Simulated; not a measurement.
# Bilayer H-MoWS4: surface electronic structure, part 2 of 3

Wanted: the bands by layer, the work function or ionisation potential, and valence spectra of bilayer H-MoWS4. Spin–orbit coupling is left out of the bands unless a step names it.

DFT, PBEsol, plane-wave PAW, default files, scalar-relativistic.

So far, gap on the k-mesh (eV): step 3 (relaxing the atoms) 1.08.

## Step 4: Bands by layer (continued)

The DOS has structure finer than the step of the table below, so its rows give means over 0.5 eV, whole bins alone (the curve runs from -17.4 to 2.35 eV). Peaks (eV: height): total -12.95: 8.34, -3.85: 7.79, -2.65: 7.69, 2.25: 8.46; S 3p -5.95: 3.46, -4.55: 3.75, -3.85: 4.78, -2.55: 4.97; Mo 4d -3.85: 1.56, -2.65: 1.16, -1.45: 1.85, 2.15: 2.84; W 5d -6.45: 1.04, -3.85: 1.09, -2.65: 1.18, -1.35: 1.62; S 3s -12.95: 6.58.

* holds the states left over by the projection beside any projected weight of its own, shared among the starred shells. DOS against E, zero at the valence-band maximum; means over each step; 7 of 9 lines; values in states/eV/cell:

| E (eV) | total | S 3p | Mo 4d | W 5d | S 3s | Mo 5p* | W 6p* |
| --- | --- | --- | --- | --- | --- | --- | --- |
| -16.5 | 0 | 0 | 0 | 0 | 0 | 0 | 0 |
| -16.0 | 0.00138 | 2.8e-5 | 0 | 0 | 7.6e-4 | 0 | 3.9e-7 |
| -15.5 | 0.257 | 0.00725 | 1.9e-4 | 9.0e-4 | 0.145 | 5.0e-5 | 5.2e-4 |
| -15.0 | 0.704 | 0.0271 | 0.00184 | 0.00552 | 0.410 | 7.9e-4 | 0.00267 |
| -14.5 | 1.01 | 0.0501 | 0.00823 | 0.0138 | 0.629 | 0.00389 | 0.00464 |
| -14.0 | 1.63 | 0.0830 | 0.0252 | 0.0423 | 1.19 | 0.00873 | 0.0108 |
| -13.5 | 3.87 | 0.167 | 0.121 | 0.222 | 3.09 | 0.0232 | 0.0255 |
| -13.0 | 7.17 | 0.187 | 0.531 | 0.587 | 5.66 | 0.0359 | 0.0254 |
| -12.5 | 1.36 | 0.0217 | 0.199 | 0.0427 | 1.08 | 0.00825 | 0.00117 |
| -12.0 | 1.3e-5 | 0 | 0 | 0 | 1.1e-5 | 0 | 0 |
| -11.5 | 0 | 0 | 0 | 0 | 0 | 0 | 0 |
| -11.0 | 0 | 0 | 0 | 0 | 0 | 0 | 0 |
| -10.5 | 0 | 0 | 0 | 0 | 0 | 0 | 0 |
| -10.0 | 0 | 0 | 0 | 0 | 0 | 0 | 0 |
| -9.5 | 0 | 0 | 0 | 0 | 0 | 0 | 0 |
| -9.0 | 0 | 0 | 0 | 0 | 0 | 0 | 0 |
| -8.5 | 0 | 0 | 0 | 0 | 0 | 0 | 0 |
| -8.0 | 0 | 0 | 0 | 0 | 0 | 0 | 0 |
| -7.5 | 0.223 | 0.137 | 0.00701 | 0.0428 | 0.0136 | 0.00140 | 0.00184 |
| -7.0 | 1.47 | 0.920 | 0.0557 | 0.284 | 0.0688 | 0.00984 | 0.0138 |
| -6.5 | 4.16 | 2.55 | 0.510 | 0.736 | 0.102 | 0.0320 | 0.0353 |
| -6.0 | 4.84 | 3.00 | 0.975 | 0.541 | 0.130 | 0.0434 | 0.0353 |
| -5.5 | 2.56 | 1.67 | 0.345 | 0.329 | 0.117 | 0.0217 | 0.0233 |
| -5.0 | 4.14 | 2.46 | 0.435 | 0.726 | 0.297 | 0.0397 | 0.0475 |
| -4.5 | 5.20 | 3.14 | 0.875 | 0.604 | 0.336 | 0.0594 | 0.0492 |
| -4.0 | 5.77 | 3.52 | 1.07 | 0.890 | 0.152 | 0.0533 | 0.0509 |
| -3.5 | 3.61 | 2.10 | 0.698 | 0.639 | 0.0694 | 0.0378 | 0.0395 |
| -3.0 | 4.29 | 2.54 | 0.802 | 0.705 | 0.129 | 0.0480 | 0.0450 |
| -2.5 | 6.53 | 4.48 | 0.880 | 0.797 | 0.188 | 0.0740 | 0.0749 |
| -2.0 | 4.15 | 3.13 | 0.420 | 0.395 | 0.0751 | 0.0563 | 0.0535 |
| -1.5 | 5.28 | 2.47 | 1.38 | 1.17 | 0.0836 | 0.0708 | 0.0664 |
| -1.0 | 3.08 | 1.00 | 0.977 | 0.954 | 0.0372 | 0.0390 | 0.0386 |
| -0.5 | 0.560 | 0.178 | 0.117 | 0.234 | 0.0172 | 0.00522 | 0.00526 |
| 0.0 | 0.145 | 0.0647 | 0.0286 | 0.0404 | 0.00845 | 0.00134 | 0.00132 |
| 0.5 | 2.5e-4 | 1.1e-4 | 6.5e-5 | 5.8e-5 | 1.1e-5 | 4.2e-6 | 4.1e-6 |
| 1.0 | 0.594 | 0.212 | 0.239 | 0.0923 | 0.0135 | 0.0153 | 0.0151 |
| 1.5 | 3.33 | 1.04 | 1.66 | 0.414 | 0.0518 | 0.0659 | 0.0646 |
| 2.0 | 7.07 | 2.37 | 2.67 | 1.49 | 0.130 | 0.157 | 0.156 |

This run's widths, added to any smearing of the DOS itself: Gaussian 0.35 eV, Lorentzian 0.2 eV plus 0.03 an eV of depth. Intensity against binding energy, zero at the valence-band maximum; values in % of the maximum within 13 eV:

| binding energy (eV) | 21.2 eV | 60 eV | 1486.7 eV | 8047.8 eV | 9251.7 eV |
| --- | --- | --- | --- | --- | --- |
| -1.0 | 1.62 | 1.76 | 1.45 | 0.898 | 0.855 |
| -0.5 | 2.57 | 2.69 | 2.26 | 1.41 | 1.34 |
| 0.0 | 6.60 | 6.42 | 5.82 | 3.78 | 3.59 |
| 0.5 | 20.5 | 18.3 | 17.8 | 12.1 | 11.4 |
| 1.0 | 70.5 | 62.5 | 57.2 | 35.6 | 33.7 |
| 1.5 | 94.7 | 95.0 | 76.5 | 44.3 | 41.8 |
| 2.0 | 62.2 | 78.7 | 52.5 | 27.2 | 25.6 |
| 2.5 | 81.1 | 99.1 | 69.7 | 37.4 | 35.3 |
| 3.0 | 72.5 | 81.3 | 61.3 | 34.4 | 32.4 |
| 3.5 | 69.0 | 75.4 | 57.5 | 32.1 | 30.3 |
| 4.0 | 83.1 | 95.7 | 70.2 | 39.0 | 36.9 |
| 4.5 | 71.7 | 88.6 | 64.2 | 37.5 | 35.8 |
| 5.0 | 56.3 | 66.8 | 53.9 | 35.1 | 33.8 |
| 5.5 | 46.9 | 56.7 | 42.0 | 24.8 | 23.8 |
| 6.0 | 64.0 | 75.8 | 53.4 | 29.1 | 27.7 |
| 6.5 | 49.9 | 56.7 | 45.2 | 28.8 | 27.7 |
| 7.0 | 21.1 | 23.7 | 21.5 | 15.7 | 15.3 |
| 7.5 | 7.63 | 8.85 | 8.19 | 6.12 | 5.97 |
| 8.0 | 3.15 | 4.03 | 3.58 | 2.61 | 2.55 |
| 8.5 | 1.91 | 2.75 | 2.51 | 1.90 | 1.86 |
| 9.0 | 1.34 | 2.25 | 2.17 | 1.74 | 1.71 |
| 9.5 | 1.01 | 2.08 | 2.15 | 1.83 | 1.81 |
| 10.0 | 0.797 | 2.16 | 2.39 | 2.14 | 2.13 |
| 10.5 | 0.648 | 2.53 | 2.96 | 2.76 | 2.75 |
| 11.0 | 0.540 | 3.40 | 4.15 | 3.99 | 3.98 |
| 11.5 | - | 5.49 | 6.88 | 6.71 | 6.71 |
| 12.0 | - | 12.1 | 15.2 | 14.8 | 14.8 |
| 12.5 | - | 41.0 | 50.9 | 49.3 | 49.3 |
| 13.0 | - | 74.1 | 99.7 | 99.9 | 99.9 |
| 13.5 | - | 51.4 | 73.7 | 76.9 | 77.2 |
| 14.0 | - | 26.9 | 39.5 | 43.0 | 43.5 |
| 14.5 | - | 15.2 | 22.8 | 26.1 | 26.6 |
| 15.0 | - | 8.96 | 14.1 | 17.0 | 17.4 |
| 15.5 | - | 4.54 | 7.56 | 9.26 | 9.51 |
| 16.0 | - | 2.43 | 3.74 | 4.34 | 4.43 |
| 16.5 | - | 1.58 | 2.27 | 2.50 | 2.54 |
| 17.0 | - | 1.15 | 1.60 | 1.71 | 1.73 |

Maxima picked by a test of local sharpness, so broad peaks and shoulders can be missing; peaks within 0.45 eV of a curve's cut are left out. Valence peaks, by row:

| photon energy (eV) | binding energy (eV) | height (% of the maximum within 13 eV) | main shell | its share (%) |
| --- | --- | --- | --- | --- |
| 21.2 | 6.08 | 64.53 | Mo 4d | 48.14 |
| 21.2 | 3.88 | 84.78 | Mo 4d | 48.02 |
| 21.2 | 2.63 | 83.72 | Mo 4d | 43.15 |
| 21.2 | 1.38 | 100 | Mo 4d | 53.84 |
| 60 | 12.98 | 74.62 | S 3s | 76.92 |
| 60 | 6.03 | 76.19 | S 3p | 55.47 |
| 60 | 3.93 | 96.88 | S 3p | 52.58 |
| 60 | 2.58 | 100 | S 3p | 58.02 |
| 60 | 1.43 | 96.5 | S 3p | 39.06 |
| 1487 | 13.03 | 100.7 | S 3s | 81.77 |
| 1487 | 6.08 | 54.09 | Mo 4d | 31.63 |
| 1487 | 3.93 | 71.09 | W 5d | 34.33 |
| 1487 | 2.63 | 72.12 | W 5d | 33.48 |
| 1487 | 1.38 | 80.84 | W 5d | 43.31 |
| 8048 | 13.08 | 101.2 | S 3s | 86.44 |
| 8048 | 6.28 | 30.77 | W 5d | 59.99 |
| 8048 | 4.58 | 37.59 | W 5d | 52.72 |
| 8048 | 3.93 | 39.27 | W 5d | 63.54 |
| 8048 | 2.68 | 39.69 | W 5d | 62.69 |
| 8048 | 1.33 | 48.46 | W 5d | 75.02 |
| 9252 | 13.08 | 101.3 | S 3s | 86.88 |
| 9252 | 6.28 | 29.4 | W 5d | 59.99 |
| 9252 | 4.58 | 35.97 | W 5d | 52.64 |
| 9252 | 3.98 | 37.1 | W 5d | 63.75 |
| 9252 | 2.68 | 37.49 | W 5d | 63.4 |
| 9252 | 1.33 | 45.76 | W 5d | 75.91 |

The planar mean, electrostatic potential oscillates, so the rows of the table below give means over windows of 1.92 Å about each position, cut where the curve ends. Its maxima inside the range that stand out by 2 % of the span (Å: eV): 8.5: -7.37, 10.3: -7.43, 12.3: 3.91, 14.4: -7.16, 16.1: -7.13. Its minima: 7.9: -9.04, 9.4: -18.7, 10.8: -9.06, 13.8: -9.00, 15.2: -19.7, 16.7: -8.98.

From the valence-band maximum. The planar mean, electrostatic potential by z; means over each step:

| z (Å) | planar mean, electrostatic potential (eV) |
| --- | --- |
| 0.96 | 5.22 |
| 2.88 | 5.21 |
| 4.80 | 5.19 |
| 6.72 | 1.06 |
| 8.64 | -11.9 |
| 10.56 | -9.23 |
| 12.48 | 0.498 |
| 14.40 | -11.5 |
| 16.32 | -10.0 |
| 18.24 | 3.23 |
| 20.16 | 5.26 |
| 22.08 | 5.26 |
| 24.00 | 5.25 |

Shapes are the site's partial DOS without matrix elements, which overweights lines from ligand s bands. The intensity by emission energy less the core level's binding energy, zero at the valence-band maximum; read off at these points; values in % of the unpolarised maximum:

| emission energy less the core level's binding energy (eV) | S K-beta | S K-beta, E along x | S K-beta, E along y | S K-beta, E along z | S L2,3 | Mo L-beta2 | W L-beta5 |
| --- | --- | --- | --- | --- | --- | --- | --- |
| -17.00 | 0.528 | 0.508 | 0.508 | 0.568 | 1.29 | 2.70 | 9.61 |
| -16.50 | 0.631 | 0.599 | 0.599 | 0.694 | 1.97 | 3.22 | 10.9 |
| -16.00 | 0.810 | 0.753 | 0.753 | 0.923 | 3.76 | 3.97 | 12.4 |
| -15.50 | 1.13 | 1.03 | 1.03 | 1.32 | 8.09 | 5.08 | 14.2 |
| -15.00 | 1.63 | 1.50 | 1.50 | 1.89 | 15.3 | 6.79 | 16.2 |
| -14.50 | 2.31 | 2.18 | 2.18 | 2.57 | 25.9 | 9.42 | 18.4 |
| -14.00 | 3.16 | 3.02 | 3.02 | 3.43 | 47.3 | 13.2 | 20.5 |
| -13.50 | 3.90 | 3.67 | 3.67 | 4.36 | 83.0 | 17.6 | 22.2 |
| -13.00 | 3.78 | 3.41 | 3.41 | 4.52 | 98.0 | 20.1 | 23.4 |
| -12.50 | 2.80 | 2.48 | 2.48 | 3.44 | 56.6 | 18.8 | 24.1 |
| -12.00 | 2.00 | 1.84 | 1.84 | 2.31 | 17.7 | 15.0 | 24.4 |
| -11.50 | 1.75 | 1.69 | 1.69 | 1.87 | 6.14 | 11.6 | 24.7 |
| -11.00 | 1.81 | 1.79 | 1.79 | 1.84 | 3.18 | 9.63 | 25.4 |
| -10.50 | 2.04 | 2.05 | 2.05 | 2.02 | 2.02 | 8.90 | 26.7 |
| -10.00 | 2.43 | 2.46 | 2.46 | 2.36 | 1.42 | 9.05 | 28.8 |
| -9.50 | 3.04 | 3.11 | 3.11 | 2.90 | 1.07 | 9.96 | 31.8 |
| -9.00 | 4.03 | 4.15 | 4.15 | 3.80 | 0.850 | 11.7 | 35.8 |
| -8.50 | 5.86 | 6.07 | 6.07 | 5.43 | 0.729 | 14.7 | 41.0 |
| -8.00 | 9.91 | 10.3 | 10.3 | 9.08 | 0.764 | 19.6 | 47.4 |
| -7.50 | 19.5 | 20.6 | 20.6 | 17.4 | 1.30 | 27.7 | 54.7 |
| -7.00 | 37.5 | 40.5 | 40.5 | 31.6 | 2.35 | 39.9 | 62.6 |
| -6.50 | 58.7 | 64.6 | 64.6 | 46.8 | 3.31 | 54.6 | 70.5 |
| -6.00 | 69.6 | 76.1 | 76.1 | 56.7 | 4.03 | 66.7 | 78.0 |
| -5.50 | 70.9 | 72.1 | 72.1 | 68.6 | 5.41 | 74.6 | 84.7 |
| -5.00 | 77.1 | 71.6 | 71.6 | 88.0 | 8.10 | 82.1 | 90.4 |
| -4.50 | 85.9 | 81.2 | 81.2 | 95.3 | 8.36 | 90.9 | 95.0 |
| -4.00 | 88.8 | 91.4 | 91.4 | 83.5 | 5.56 | 97.5 | 98.2 |
| -3.85 | 88.0 | 92.2 | 92.2 | 79.6 | 4.74 | 98.6 | 98.8 |
| -3.50 | 85.3 | 89.3 | 89.3 | 77.4 | 3.55 | 99.9 | 99.8 |
| -3.00 | 90.7 | 86.9 | 86.9 | 98.4 | 4.27 | 99.6 | 99.8 |
| -2.50 | 99.8 | 88.6 | 88.6 | 122 | 4.88 | 98.3 | 98.0 |
| -2.35 | 99.3 | 87.1 | 87.1 | 124 | 4.49 | 97.8 | 97.1 |
| -2.00 | 90.6 | 78.1 | 78.1 | 116 | 3.27 | 97.0 | 94.3 |
| -1.50 | 68.6 | 58.3 | 58.3 | 89.1 | 2.43 | 93.2 | 88.6 |
| -1.00 | 42.1 | 36.0 | 36.0 | 54.3 | 1.57 | 79.8 | 80.8 |
| -0.50 | 21.1 | 18.0 | 18.0 | 27.5 | 0.785 | 58.2 | 71.6 |
| 0.00 | 10.6 | 8.79 | 8.79 | 14.3 | 0.394 | 38.6 | 61.8 |
| 0.50 | 6.06 | 5.15 | 5.15 | 7.89 | 0.165 | 25.6 | 52.3 |
| 1.00 | 4.02 | 3.56 | 3.56 | 4.94 | 0.108 | 17.8 | 43.9 |

Recipe: projected DOS times atomic cross section and asymmetry factor (unpolarised light, 54.7° from the beam), occupied states only, Fermi edge at 300 K, a Lorentzian width of 0.2 eV growing by 0.03 eV per eV of binding energy, and a resolution of 0.35 eV. Each atom is damped by exp[−depth/(λ cos θ)], θ = 0° from the normal, λ from the universal curve. Curves are cut 10 eV under the photon energy, above any shell that the free atom's threshold puts out of reach, or at the lower edge of the window: 11.2 eV at 21.2 eV, 17.4 eV at 60 eV, 17.4 eV at 1486.7 eV, 17.4 eV at 8047.8 eV and 17.4 eV at 9251.7 eV. A star in tables and legends marks shells that hold the states left over by the projection (1.2 % of the filled ones), a stand-in for orbitals that the files don't project on. Matrix elements of the solid and inelastic losses aren't modelled, nor non-dipole terms, which matter above 3 keV.

How the area divides among the shells (%):

| shell | 21.2 eV | 60 eV | 1486.7 eV | 8047.8 eV | 9251.7 eV |
| --- | --- | --- | --- | --- | --- |
| S 3s | 0.0 | 18.4 | 30.2 | 44.2 | 45.6 |
| S 3p | 27.1 | 41.9 | 19.0 | 6.0 | 5.5 |
| Mo 5s | 0.0 | 0.2 | 0.6 | 1.8 | 2.0 |
| Mo 4d | 45.9 | 24.8 | 22.0 | 5.9 | 5.2 |
| W 6s | 0.0 | 0.0 | 0.6 | 3.0 | 3.4 |
| W 5d | 26.8 | 14.6 | 27.4 | 38.5 | 37.7 |

Cross sections used, in Mb an electron:

| shell | 21.2 eV | 60 eV | 1486.7 eV | 8047.8 eV | 9251.7 eV |
| --- | --- | --- | --- | --- | --- |
| S 3s | - | 0.19 | 9.8e-4 | 1.5e-5 | 1.0e-5 |
| S 3p | 1.1 | 0.18 | 2.5e-4 | 8.4e-7 | 5.0e-7 |
| Mo 5s | 0.022 | 0.023 | 2.2e-4 | 7.6e-6 | 5.6e-6 |
| Mo 4d | 5.0 | 0.24 | 8.4e-4 | 2.5e-6 | 1.5e-6 |
| W 6s | 0.033 | 0.014 | 2.4e-4 | 1.2e-5 | 9.4e-6 |
| W 5d | 5.5 | 0.55 | 0.0015 | 1.9e-5 | 1.2e-5 |

Regions along c: top from 14.8 to 21.1 Å, middle from 11.2 to 13.5 Å, bottom from 3.5 to 9.8 Å. The middle region lies between layers and holds no atom.

States with weight above 0.08 nearest the zero at K of the zone, within the window kept, -7.4 to 2.6 eV (levels that the program groups as degenerate share a row):

| E (eV) | weight, total | weight, top | weight, middle | weight, bottom |
| --- | --- | --- | --- | --- |
| -4.48 | 1.00 | 0.38 | 0.25 | 0.21 |
| -3.83 | 1.00 | 0.34 | 0.11 | 0.32 |
| -3.74 | 1.00 | 0.38 | 0.11 | 0.28 |
| -2.86 | 1.00 | 0.06 | 0.25 | 0.42 |
| -2.85 | 1.00 | 0.48 | 0.24 | 0.04 |
| -0.73 | 1.00 | 0.69 | 0.06 | 0.10 |
| -0.49 | 1.00 | 0.11 | 0.05 | 0.68 |
| 1.21 | 1.00 | 0.74 | 0.01 | 0.00 |
| 1.56 | 1.00 | 0.00 | 0.01 | 0.75 |
| 2.03 | 1.00 | 0.42 | 0.23 | 0.16 |

States with weight above 0.08 nearest the zero at Γ of the zone, within the window kept, -7.4 to 2.6 eV (levels that the program groups as degenerate share a row):

| E (eV) | weight, total | weight, top | weight, middle | weight, bottom |
| --- | --- | --- | --- | --- |
| -3.33 | 2.00 | 0.05 | 0.06 | 1.39 |
| -3.30 | 2.00 | 1.43 | 0.05 | 0.05 |
| -2.12 | 2.00 | 1.15 | 0.09 | 0.06 |
| -2.02 | 1.00 | 0.36 | 0.13 | 0.32 |
| -2.01 | 2.00 | 0.06 | 0.10 | 1.10 |
| -1.00 | 1.00 | 0.39 | 0.07 | 0.33 |
| 0.00 | 1.00 | 0.18 | 0.30 | 0.23 |
| 2.25 | 2.00 | 1.05 | 0.26 | 0.02 |
| 2.47 | 2.00 | 1.01 | 0.28 | 0.25 |
| 2.57 | 2.00 | 0.25 | 0.15 | 1.05 |

States with weight above 0.08 nearest the zero at M of the zone, within the window kept, -7.4 to 2.6 eV (levels that the program groups as degenerate share a row):

| E (eV) | weight, total | weight, top | weight, middle | weight, bottom |
| --- | --- | --- | --- | --- |
| -3.89 | 1.00 | 0.43 | 0.05 | 0.16 |
| -2.86 | 1.00 | 0.17 | 0.31 | 0.32 |
| -2.63 | 1.00 | 0.36 | 0.21 | 0.21 |
| -1.69 | 1.00 | 0.15 | 0.13 | 0.40 |
| -1.53 | 1.00 | 0.11 | 0.11 | 0.58 |
| -1.48 | 1.00 | 0.40 | 0.10 | 0.14 |
| -1.37 | 1.00 | 0.58 | 0.11 | 0.09 |
| 1.80 | 1.00 | 0.88 | 0.02 | 0.00 |
| 2.28 | 1.00 | 0.73 | 0.06 | 0.02 |
| 2.64 | 1.00 | 0.00 | 0.02 | 0.86 |

The largest force component on a free atom is 0.101 eV/Å. The relaxation held a dispersion term that this run leaves out, so the two needn't agree; the term doesn't enter the levels.

## Step 5: A slab without images along the normal

Cutting the Coulomb interaction along the normal removes the images by another route.

input.yaml reads:

```yaml
crystal:
  lattice:
    - [3.1159313288, 3.0e-10, 0.0]
    - [-1.5579656647, 2.6984756871, 0.0]
    - [0.0, 0.0, 24.6307773745]
  atoms:
    - { symbol: S, position: [0.3333333333, 0.6666666667, 0.6828535959] }
    - { symbol: Mo, position: [0.6666666667, 0.3333333333, 0.6194463207] }
    - { symbol: S, position: [0.3333333333, 0.6666666667, 0.556064295] }
    - { symbol: S, position: [0.6666666667, 0.3333333333, 0.4446783409] }
    - { symbol: W, position: [0.3333333333, 0.6666666667, 0.3808305893] }
    - { symbol: S, position: [0.6666666667, 0.3333333333, 0.3169629023] }
  periodic: [true, true, false]
kpoints:
  mp_grid: { grid: [12, 12, 1] }
scf:
  occupations: { method: fermi_dirac, width: 0.02 }
  n_extra_bands: 8
hamiltonian:
  xc: pbesol
  pseudopotentials: { kind: paw }
output:
  forces: true
  write_potential: true
  volumetric_format: []
  dos:
    projected: true
    de: 0.05
    e_range: [-30, 12]
    method: { smearing: { sigma: 0.12, scheme: gaussian } }
```

Run with:

```console
> dft run input.yaml --threads 2 --pin off --max-ram 4096MiB --backend cpu --events-out ev --progress --plain --runs-dir out
```

Run time: 1.9 min. Hardware: 2 threads of Arm Neoverse N1, shared host; peak memory 0.62 GiB; 66 s of CPU time.

Numbers from this step:

| Item | Value |
| --- | --- |
| Fermi energy | -4.715 eV |

This run's widths, added to any smearing of the DOS itself: Gaussian 0.1 eV, Lorentzian 0.2 eV plus 0.08 an eV of depth. Table of intensity by binding energy, zero at the valence-band maximum; values in % of the maximum within 13 eV:

| binding energy (eV) | 21.2 eV | 60 eV | 1486.7 eV | 2984.3 eV | 8047.8 eV |
| --- | --- | --- | --- | --- | --- |
| -1 | 2.34 | 2.54 | 2.48 | 2.04 | 1.47 |
| 0 | 7.73 | 7.76 | 8.14 | 6.91 | 4.86 |
| 1 | 67.1 | 65.1 | 67.5 | 56.5 | 37.9 |
| 2 | 72.3 | 75.9 | 60.9 | 45.3 | 28.9 |
| 3 | 77.1 | 79.4 | 70.5 | 55.0 | 36.2 |
| 4 | 85.9 | 90.7 | 78.8 | 61.3 | 40.7 |
| 5 | 61.0 | 64.5 | 62.2 | 51.3 | 38.0 |
| 6 | 63.0 | 66.7 | 57.0 | 43.9 | 30.1 |
| 7 | 24.7 | 24.6 | 26.5 | 23.0 | 18.0 |
| 8 | 5.66 | 6.79 | 7.54 | 6.65 | 5.50 |
| 9 | 2.49 | 4.37 | 5.33 | 4.91 | 4.41 |
| 10 | 1.47 | 4.71 | 6.42 | 6.17 | 5.89 |
| 11 | 0.988 | 7.82 | 11.4 | 11.2 | 11.1 |
| 12 | - | 22.5 | 33.3 | 32.9 | 32.6 |
| 13 | - | 63.9 | 100 | 100 | 100 |
| 14 | - | 33.8 | 57.3 | 58.4 | 60.8 |
| 15 | - | 13.6 | 24.1 | 25.0 | 27.2 |
| 16 | - | 5.44 | 9.60 | 9.92 | 10.7 |
| 17 | - | 2.80 | 4.66 | 4.75 | 5.00 |

Maxima picked by a test of local sharpness, so broad peaks and shoulders can be missing; peaks within 0.45 eV of a curve's cut are left out. Valence peaks, by row:

| photon energy (eV) | binding energy (eV) | height (% of the maximum within 13 eV) | main shell | its share (%) |
| --- | --- | --- | --- | --- |
| 21.2 | 5.98 | 63.15 | S 3p | 47.54 |
| 21.2 | 3.88 | 87.74 | S 3p | 44.53 |
| 21.2 | 2.58 | 92.5 | S 3p | 50.47 |
| 21.2 | 1.43 | 100 | Mo 4d | 46.1 |
| 60 | 13.03 | 64.15 | S 3s | 81.14 |
| 60 | 5.98 | 67.04 | S 3p | 50.11 |
| 60 | 3.93 | 92.08 | S 3p | 47.54 |
| 60 | 2.58 | 95.68 | S 3p | 52.63 |
| 60 | 1.43 | 100 | Mo 4d | 45.84 |
| 1487 | 13.08 | 101.1 | S 3s | 85.59 |
| 1487 | 6.03 | 57.26 | W 5d | 31.23 |
| 1487 | 3.93 | 79.92 | W 5d | 34.17 |
| 1487 | 2.63 | 83.04 | W 5d | 33.88 |
| 1487 | 1.38 | 96.2 | W 5d | 43.45 |
| 2984 | 13.08 | 101.4 | S 3s | 86.8 |
| 2984 | 6.08 | 44.17 | W 5d | 48.82 |
| 2984 | 3.93 | 61.91 | W 5d | 52.54 |
| 2984 | 2.63 | 64.07 | W 5d | 52.32 |
| 2984 | 1.38 | 78.71 | W 5d | 63.28 |
| 8048 | 13.08 | 101.7 | S 3s | 89.31 |
| 8048 | 6.23 | 30.64 | W 5d | 57.27 |
| 8048 | 4.53 | 40.78 | W 5d | 51.48 |
| 8048 | 3.98 | 40.89 | W 5d | 62.45 |
| 8048 | 2.68 | 42.09 | W 5d | 63.39 |
| 8048 | 1.33 | 52.39 | W 5d | 76.32 |

[end of part 2 of 3]

[Logs are printed without paths, hosts, clocks, repeated set-up lines and the standing remarks that a program may print on its own settings, such as how far it seeks lower states.]

[Hosts, paths, dates, database ids (printed as entryN), source tags and the programs' standing remarks are cut or masked in the printed files.]

[Maps of the electrostatic potential energy from the program leave out the sawtooth potential of an applied field or a dipole correction, so their vacuum need not be flat; work functions include it.]
